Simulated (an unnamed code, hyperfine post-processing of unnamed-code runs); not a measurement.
# Where the muon stops in MgSe, part 2 of 2

Aim: the sites at which an implanted muon comes to rest in MgSe, and what a muon-spin experiment would see there. The muon is a hydrogen atom in the runs.

unnamed code; PBE.

So far. Step 3 (Start at (0.197, 0.008, 0.000), neutral cell): Nearest to the muon at the end: Mg 2.27 Å, Mg 2.28 Å, Mg 2.30 Å, Se 2.68 Å, Se 2.72 Å, Se 2.72 Å. The cell keeps 1.00 μB; muon coupling A_iso 2779 MHz. Step 4 (Start at (0.565, 0.440, 0.331), cell charge +1): Nearest to the muon at the end: Se 1.50 Å, Mg 2.34 Å, Mg 2.45 Å, Mg 3.06 Å, Se 3.08 Å, Se 3.17 Å.

### 5. Start at (0.543, 0.445, 0.323), neutral cell

Level of this step: DFT, PBE, plane-wave PAW, PAW set soft_2, collinear spin, scalar-relativistic (unnamed code).

The electron is added to the relaxed positive state, to see whether it binds there.

input.yaml reads:

```yaml
crystal:
  lattice:
    - [0.0, 0.0, 6.81671783]
    - [6.33220082, 3.65589785, 0.0]
    - [-6.33220082, 3.65589785, 0.0]
  atoms:
    - { symbol: Se, position: [0.3808967735, 0.3144157196, 0.3389583948] }
    - { symbol: Se, position: [0.3725223464, 0.6594698862, 0.0149671823] }
    - { symbol: Se, position: [0.372331711, -0.0222799612, 0.6529967484] }
    - { symbol: Se, position: [0.8715627231, 0.3429850427, -0.0026531141] }
    - { symbol: Se, position: [0.872308539, 0.6788583344, 0.6701183868] }
    - { symbol: Se, position: [0.8996638794, 0.0171739145, 0.3340636433] }
    - { symbol: Mg, position: [0.9812288987, 0.3571648941, 0.333247647] }
    - { symbol: Mg, position: [0.9963000981, 0.6751791121, -0.000467936] }
    - { symbol: Mg, position: [0.9960131313, 0.0088300154, 0.6682606125] }
    - { symbol: Mg, position: [0.499175862, 0.3104299963, -0.0396759139] }
    - { symbol: Mg, position: [0.4994820819, 0.6800184831, 0.7038254159] }
    - { symbol: Mg, position: [0.5306517096, -0.027169245, 0.3339165052] }
    - { symbol: H, position: [0.543222246, 0.4447738078, 0.3232624277], spin: 0.8 }
magnetization:
  spin_polarized: true
kpoints:
  mp_grid: { grid: [2, 2, 2] }
scf:
  lower_state_search: "off"
  occupations: { method: fermi_dirac, width: 0.02 }
hamiltonian:
  xc: pbe
output:
  efg: { contact_densities: true, quadrupole_moments_barn: { Mg: 0.1994 } }
  forces: true
# [... lines on directions and stored grids left out ...]
relax:
  f_tol: 0.03
  max_steps: 35
```

On the command line:

```console
$ dft run input.yaml --threads 2 --pin off --max-ram 5120MiB --backend cpu --events-out ev --progress --plain --runs-dir out
```

Numbers of over 12 decimals in the logs are rounded to 6 here.

Output:

```text
[...]
Crystal: 13 atoms, lattice volume = 315.612 Å³
Basis set: ecut = 420 eV, 6143 PW (Γ), exchange–correlation on 96×100×100 points (8 copies of the dense FFT grid, shifted against one another)
Bands: 95, of which v1, the nominal top of the filled ones, is band 79 counted from 1 (78 counted from 0)
Symmetry: 1 space group operations
[...]
k-points: 8
[...]
Starting moments: Σ|m| = 0.8 μB on 1 of 13 sites
[...]
SCF iter   1: F=—  HF=-44386.559312 eV  |F-HF|=—  |Δ(HF+E_count)|=         —  Δρ=2.45e-2 (↑2.27e-2 ↓2.45e-2)  dr2=5.17e0  dr2_m=1.39e-1  M=0.494 μB ∫|m|=0.549 μB  β_m=0.30  ethr=3.10e-3  ⟨swp⟩=6.4  Hψ=5725  notcnv=0  defer=19
[...]
spin=Collinear: Kerker preconditioning applied to the charge; magnetization (m = ρ↑ − ρ↓) channel mixes plain (no charge-response kernel on spin).
[...]
--- Band table (eV; the first three rows and the last of 16) ---
[...]
--- Relaxed structure (9 steps of the walk, 9 accepted, 0 SCFs on fresh bases) ---
  F+E_penalty+E_count = -44386.16850820 eV   max|allowed force component| = 9.861e-3 eV/Å
  atoms:
    - { symbol: Se, position: [0.377278, 0.302818, 0.333048] }
    - { symbol: Se, position: [0.379205, 0.654081, -0.014711] }
    - { symbol: Se, position: [0.379019, 0.00192267, 0.680956] }
    - { symbol: Se, position: [0.881870, 0.320737, -0.000115712] }
    - { symbol: Se, position: [0.881913, 0.654040, 0.666497] }
    - { symbol: Se, position: [0.883124, -0.014651, 0.333075] }
    - { symbol: Mg, position: [0.997416, 0.320508, 0.333177] }
    - { symbol: Mg, position: [1.002106, 0.653034, -0.00130898] }
    - { symbol: Mg, position: [1.001976, -0.012472, 0.667574] }
    - { symbol: Mg, position: [0.504180, 0.337556, 0.015410] }
    - { symbol: Mg, position: [0.504196, 0.655288, 0.650799] }
    - { symbol: Mg, position: [0.506735, -0.037657, 0.333173] }
    - { symbol: H, position: [0.516344, 0.604646, 0.333245] }
[key lines of the parts left out:]
SCF converged after 7 iterations
Magnetization: 1.0000 μB (79.0000 up, 78.0000 down)
Free energy (F): -44386.168508 eV
Fermi energy:    5.186311 eV
```

It took 2.3 min on 2 threads of Arm Neoverse V2, shared host; peak memory 0.88 GiB; 4.4 min of CPU time.

Step by step:

| step | energy less that of the first step (eV) | largest force component (eV/Å) |
| --- | --- | --- |
| 1 | 0.0000 | 1.3824 |
| 2 | -0.3228 | 1.2000 |
| 3 | -0.7126 | 0.5413 |
| 4 | -0.8743 | 0.1731 |
| 5 | -0.9096 | 0.1081 |
| 6 | -0.9316 | 0.0467 |
| 7 | -0.9394 | 0.0689 |
| 8 | -0.9437 | 0.0109 |
| 9 | -0.9441 | 0.0099 |

The atoms that moved most (Å):

| atom | dx | dy | dz | length |
| --- | --- | --- | --- | --- |
| H13 | 0.949 | 0.621 | -0.183 | 1.149 |
| Mg10 | -0.177 | 0.301 | 0.034 | 0.350 |
| Mg11 | 0.179 | -0.284 | 0.032 | 0.338 |
| Mg7 | -0.232 | -0.134 | 0.110 | 0.290 |
| Se6 | -0.195 | -0.120 | -0.113 | 0.255 |
| Se2 | 0.154 | -0.128 | 0.046 | 0.205 |
| Se3 | -0.024 | 0.191 | 0.046 | 0.198 |
| Se4 | -0.157 | -0.072 | 0.070 | 0.186 |

The relaxed structure:

```xyz
13
Lattice="0.0000 0.0000 6.8167 6.3322 3.6559 0.0000 -6.3322 3.6559 0.0000" Properties=species:S:1:pos:R:3 pbc="T T T"
Se   -0.1914    2.3247    2.5718
Se    4.2349    2.3375    2.5849
Se   -4.2998    2.4965    2.5837
Se    2.0317    1.1722    6.0115
Se   -0.0789    4.8277    6.0118
Se   -2.2019    1.1641    6.0200
Mg   -0.0802    2.3898    6.7991
Mg    4.1434    2.3826    6.8311
Mg   -4.3062    2.3950    6.8302
Mg    2.0399    1.2904    3.4369
Mg    0.0284    4.7749    3.4370
Mg   -2.3482    1.0804    3.4543
H     1.7186    3.4288    3.5198
```

Nearest to the muon at the end: Mg 2.16 Å, Mg 2.16 Å, Se 2.40 Å, Mg 2.62 Å, Se 2.90 Å, Se 2.90 Å. The cell keeps 1.00 μB; muon coupling A_iso 2689 MHz.

### 6. The sites together

| start | cell charge | energy above the lowest of this charge (eV) | nearest atoms (Å) | A_iso (MHz) | Δ (μs⁻¹) |
| --- | --- | --- | --- | --- | --- |
| 1 | +1 | 0.00 | Se 1.48, Mg 2.30 | - | 0.030 |
| 1 | 0 | 0.00 | Mg 2.27, Mg 2.28 | 2779 | - |
| 2 | +1 | 0.03 | Se 1.50, Mg 2.34 | - | 0.030 |
| 2 | 0 | 0.00 | Mg 2.16, Mg 2.16 | 2689 | - |

### 7. Summary of results

| Property | Result |
| --- | --- |
| lowest site found, positive muon | Se 1.48, Mg 2.30 Å; Δ 0.030 μs⁻¹ |
| lowest site found, muonium | Mg 2.27, Mg 2.28 Å; A_iso 2779 MHz |

**Reading.** The positive muon binds to one Se at 1.48 Å. The lowest neutral state keeps 62 % of free muonium's measured coupling (4463 MHz, which PBE overshoots by a few per cent), a compact atom in a cage. In zero field the polarisation of the positive muon would relax on a scale of 1/Δ = 33 μs. Free of nuclear spins, muonium would precess near 14 MHz per mT in a weak transverse field; couplings to neighbouring nuclei split and damp that line. Only a few starting points were tried, so a lower site may exist. The muon is held at rest: its zero-point motion, several tenths of an eV, can reorder sites and changes contact couplings. A charged cell sits in a uniform background, and the muon's images lie only 6.8 Å apart, which can shift site energies by tenths of an eV. Semilocal functionals tend to spread the electron of a neutral centre too far.

[Logs are printed without paths, hosts, clocks, repeated set-up lines and the standing remarks that a program may print on its own settings, such as how far it seeks lower states.]

[Hosts, paths, dates, database ids (printed as entryN), source tags and the programs' standing remarks are cut or masked in the printed files.]
